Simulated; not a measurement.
# InP: second-harmonic generation and kin

Aim: the second-order susceptibility of InP, which has no centre of inversion. The cell comes from an older database entry, whose edges can differ from later determinations, mostly by under a per cent.

Program: an electronic-structure code. Level of theory: DFT, PBE, plane-wave PAW, default files, scalar-relativistic, independent-particle optical response without local fields. Results are calculated unless marked as measured.

The database entry behind the starting cell differs from later determinations by our own check (0.1 to 0.3 % short, probably kX units), so it need not match the best structure at ambient conditions.

## Step 1: Starting point

Symmetry: F-43m, No. 216, cubic system. Conventional cell: a = 5.861 Å, b = 5.861 Å, c = 5.861 Å, α = 90.00°, β = 90.00°, γ = 90.00°. In has 4 P at 2.54 Å nearest. Nearest to P lie 4 In at 2.54 Å. Farther neighbours are not listed.

## Step 2: Ground state and bands

The self-consistent density comes first; it also tells whether there is a gap, which decides the occupations and the need for a Drude term.

This step: DFT, PBE, plane-wave PAW, default files, scalar-relativistic, ground state.

File input.yaml:

```yaml
crystal:
  lattice:
    - [0.0, 2.9305, 2.9305]
    - [2.9305, 0.0, 2.9305]
    - [2.9305, 2.9305, 0.0]
  atoms:
    - { symbol: In, position: [0.0, 0.0, 0.0] }
    - { symbol: P, position: [0.75, 0.75, 0.75] }
kpoints:
  mp_grid: { grid: [7, 7, 7] }
  band_path:
    path:
      - [[0.0, 0.0, 0.0], [0.5, 0.0, 0.5], [0.5, 0.25, 0.75], [0.375, 0.375, 0.75], [0.0, 0.0, 0.0], [0.5, 0.5, 0.5], [0.625, 0.25, 0.625], [0.5, 0.25, 0.75], [0.5, 0.5, 0.5], [0.375, 0.375, 0.75]]
      - [[0.625, 0.25, 0.625], [0.5, 0.0, 0.5]]
    npoints: 6
scf:
  occupations: { method: fermi_dirac, width: 0.05 }
  n_extra_bands: 6
hamiltonian:
  xc: pbe
  pseudopotentials: { kind: paw }
output:
  forces: true
  stress: true
  populations: true
  write_bands: true
  write_density: true
  write_potential: true
  elf: true
  volumetric_format: npy
```

Started as:

```sh
$ dft run input.yaml --threads 4 --pin off --max-ram 8192MiB --backend cpu --events-out ev --progress --plain --runs-dir out
```

Numbers of over 12 decimals in the logs are rounded to 6 here.

Output:

```text
[...]
Crystal: 2 atoms, lattice volume = 50.333 Å³
Basis set: ecut = 420 eV, 941 PW (Γ), exchange–correlation on 60×60×60 points (8 copies of the dense FFT grid, shifted against one another)
Bands: 15, of which v1, the nominal top of the filled ones, is band 9 counted from 1 (8 counted from 0)
[...]
Space group: F-43m (ITA 216), of the structure as read, at distance tolerance 3.7e-5 Å
k-points: 20 of 343 (time reversal used)
[...]
preconditioner: auto → none  [insulator: Δε(μ)=0.702 eV  Ē_g=16.274 eV  σ=0.050 eV  W_gap=1.00  n_scr=14 (ndim 8)  ℏωp=22.2 eV  f_vac=0.021  D(μ)=0.00/eV (n_scr^D=0)  ε∞_Penn≈2.9]
[...]
SCF 1 converged in 7 iterations: F = -6353.978114 eV  dr2 = 4.97e-10
[...]
SCF converged after 7 iterations
Free energy (F): -6353.978114 eV
[...]
Fermi energy:    7.384358 eV
[...]
```

Elapsed: 1.1 s, on 4 threads of Arm Neoverse V1, shared host; peak memory 0.32 GiB; 4 s of CPU time.

This step gave:

| Quantity | Value |
| --- | --- |
| free energy | -6353.9781 eV |
| Fermi energy | 7.384 eV |
| gap by band count | 0.7148 eV |
| electrons | 18 |
| symmetry operations | 24 |
| pressure | 3.333 GPa |
| volume | 50.33 Å³ |
| gap on the path | 0.7148 eV |
| least direct gap on the path | 0.7148 eV |

There is a gap, 0.71 eV on the path. The cell is left with a pressure of 3.3 GPa, as it stands unrelaxed at this level.

## Step 3: Spectrum

With the density converged, the vertical transitions are summed over the zone.

This step: DFT, PBE, plane-wave PAW, default files, scalar-relativistic, independent-particle optical response without local fields.

input.yaml, the sections that differ from step 2:

```yaml
kpoints:
  mp_grid: { grid: [7, 7, 7] }
scf:
  occupations: { method: fixed }
output:
  optics:
    e_range: [0, 20]
    de: 0.05
    sigma: 0.1
    nscf_kmesh: { grid: [8, 8, 8] }
    bands: { spectra_wanted_up_to: 20 }
# crystal, hamiltonian: as in step 2
```

Output:

```text
[...]
Crystal: 2 atoms, lattice volume = 50.333 Å³
Basis set: ecut = 420 eV, 941 PW (Γ)
Bands: 13, of which v1, the nominal top of the filled ones, is band 9 counted from 1 (8 counted from 0)
Symmetry: 24 space group operations
[...]
k-points: 20 of 343 (time reversal used)
[...]
SCF iter   1: F=—  HF=-6353.980299 eV  |F-HF|=—  |Δ(HF+E_count)|=         —  Δρ=1.89e-3  dr2=3.77e-3  ethr=1.77e-3  ⟨swp⟩=5.1  Hψ=1380  notcnv=0  defer=35
[...]
SCF iter   8: F=-6353.978111 eV  HF=-6353.978111 eV  |F-HF|=4.55e-12  |Δ(HF+E_count)|=  4.51e-10  Δρ=1.68e-7  dr2=9.78e-12  ethr=1.00e-12  ⟨swp⟩=6.2  Hψ=1559  notcnv=0
SCF 1 converged in 8 iterations: F = -6353.978111 eV  dr2 = 9.78e-12
[...]
NSCF: frozen V_eff on 29 k-points
output.optics: what the bands over the 35 summed would add to eps1, eps2 and the energy-loss function is held between a lower and an upper bound (7 Lanczos steps). eps1, eps2 and their loss function (loss_summed_bands) are given on every row as the summed bands alone make them. Along an axis, on a row where the two bounds hold the loss function to about 1 % of the greater of itself and 0.5 % of |1/eps|, its cell (loss_completed) is given, with the completed eps1 and eps2 that it is formed of (a cell that is left empty reads nan in the table and null in the record). The two bounds hold it so along every axis on all 401 rows up to 20.000 eV. [rest of the remark cut]
SCF converged after 8 iterations
Free energy (F): -6353.978111 eV
[...]
Internal energy: -6353.978111 eV  (E = F + TS)
E sigma→0 (E₀):  -6353.978111 eV
Fermi energy:    6.998129 eV
[...]
--- Band table (eV; the first three rows and the last of 20) ---
  k-point 0: bands = [... 5 lower, -4.5189, 6.9981, 6.9981, 6.9981, 7.7129, 11.0863, 11.0863, 11.0863]
  k-point 1: bands = [... 5 lower, -4.2869, 5.1858, 6.7632, 6.7632, 8.7348, 11.3313, 11.4321, 11.4321]
  k-point 2: bands = [... 5 lower, -3.6567, 3.0537, 6.3400, 6.3400, 8.7392, 11.8418, 11.8418, 12.7336]
  k-point 19: bands = [... 5 lower, -2.1352, 1.4362, 3.7492, 4.6444, 10.4256, 11.6957, 12.8855, 13.7816]
```

It took 6.1 s on 4 threads; peak memory 0.55 GiB; 22 s of CPU time.

The column dr2 measures how far the density is from self-consistency, as an energy; F and HF (Harris–Foulkes) agree once it is small.

This step gave:

```
electronic dielectric constant ε∞, mean over x, y and z (by symmetry where fewer were run)                                                          : 11.40
absorption onset, first axis (α over 10⁴ cm⁻¹, or the direct gap if that lies higher)                                                               : 0.8228 eV
main peak of Im epsilon, first axis                                                                                                                 : 4.297 eV
centre of weight of the strongest loss peak in the window                                                                                           : 14.12 eV
photocurrent from vertical transitions in a film 500 nm thick on a perfect mirror (two passes), AM1.5G, no front reflection, all carriers collected : 54.07 mA/cm²
least direct gap on the mesh                                                                                                                        : 0.7148 eV
bands summed                                                                                                                                        : 35
spectra valid up to                                                                                                                                 : 30.59 eV
program's estimate of the k-sum error in Im epsilon                                                                                                 : 0.3 %
electrons in the f-sum                                                                                                                              : 12.81
```

The Im ε, any direction has structure finer than the step of the table below, so its rows give means over 1 eV, whole bins alone (the curve runs from 0 to 20 eV). Peaks (eV: height): 2.5: 12.6, 4.3: 32.4, 5.6: 12.7.

Im ε, any direction against photon energy; means over each step:

photon energy (eV), Im ε, any direction and a bar:
```
        1        1.1 ##
        2        4.2 #######
        3       10.2 #################
        4       17.9 ##############################
        5       11.7 ####################
        6        8.5 ##############
        7        3.9 ######
        8        2.5 ####
        9        1.5 ##
       10        1.1 ##
       11        0.7 #
       12        0.5 #
       13        0.4 
       14        0.2 
       15        0.2 
       16        0.2 
       17        0.3 
       18        0.3 
       19        0.4
```

## Step 4: Second-order susceptibility

The static χ(2) follows from first-order wave functions by the 2n+1 theorem, local fields included.

This step: DFT, PBE, plane-wave PAW, default files, scalar-relativistic, static second-order response by perturbation theory.

input.yaml, the sections that differ from step 3:

```yaml
dielectric:
  raman: true
# crystal, kpoints, scf, hamiltonian: as in step 3
# output: removed
```

Output:

```text
[...]
Crystal: 2 atoms, lattice volume = 50.333 Å³
Basis set: ecut = 420 eV, 941 PW (Γ), exchange–correlation on 60×60×60 points (8 copies of the dense FFT grid, shifted against one another)
Bands: 13, of which v1, the nominal top of the filled ones, is band 9 counted from 1 (8 counted from 0)
[...]
k-points: 64 of 343 (irreducible under 4 space group operations, time reversal used)
[...]
SCF 1 converged in 8 iterations: F = -6353.978113 eV  dr2 = 5.79e-12
[...]
DFPT response loops at Γ: preconditioner auto → none (the input reference at scf.mixing.eps_inf says where Resta's filter doesn't serve); β = 0.50; Broyden in place of MSR1
[...]
Bands: 10, of which v1, the nominal top of the filled ones, is band 9 counted from 1 (8 counted from 0)
k-points: 110
[...]
SCF 1 converged in 6 iterations: F = -6353.980969 eV  dr2 = 7.51e-13
[...]
SCF converged after 8 iterations
Free energy (F): -6353.978113 eV
[...]
Fermi energy:    6.998130 eV
[...]
ε∞ (high-frequency dielectric tensor):
[...]
solved inside a basis spanned on kpoints, on 10×10×10 k-points transformed towards the longest dipole: ε∞ is read to err by 3.7e-2, Z* by 1.4e-2 e (field_mesh: kpoints solves on kpoints); Z* is corrected for what the basis lacks
[...]
```

The job ended after 76 s (4 threads; peak memory 0.9 GiB).

Numbers from this step:

| Quantity | Value |
| --- | --- |
| largest chi(2) component at low energy | 214.3 pm/V |

Static second-order susceptibility; symmetry ties some of these components together. Chi2, by row:

| component | χ(2) (pm/V) | d (pm/V) |
| --- | --- | --- |
| xyz | -214.3 | -107.1 |

## Step 5: Summary of results

```
gap on the path                                                                                                                                     : 0.715 eV
least direct gap on the path                                                                                                                        : 0.715 eV
electronic dielectric constant ε∞, mean over x, y and z (by symmetry where fewer were run) (independent particles)                                  : 11.4
absorption onset, first axis (α over 10⁴ cm⁻¹, or the direct gap if that lies higher)                                                               : 0.823 eV
main peak of Im epsilon, first axis                                                                                                                 : 4.30 eV
centre of weight of the strongest loss peak in the window, first axis                                                                               : 14.1 eV
photocurrent from vertical transitions in a film 500 nm thick on a perfect mirror (two passes), AM1.5G, no front reflection, all carriers collected : 54.1 mA/cm²
largest chi(2) component at low energy (second-order susceptibility)                                                                                : 214 pm/V
```

**Reading.** The largest component at low energy is 214 pm/V. In the base spectrum excitons and phonon-assisted transitions are missing, and so are local fields; PBE gaps are as a rule too small, which pulls the onset down and ε∞ up. In the base run ε includes the program's bounded estimate of what the bands above those summed add. Spin-orbit coupling is left out although heavy atoms are present.

[Logs are printed without paths, hosts, clocks, repeated set-up lines and the standing remarks that a program may print on its own settings, such as how far it seeks lower states.]

[Hosts, paths, dates, database ids (printed as entryN), source tags and the programs' standing remarks are cut or masked in the printed files.]
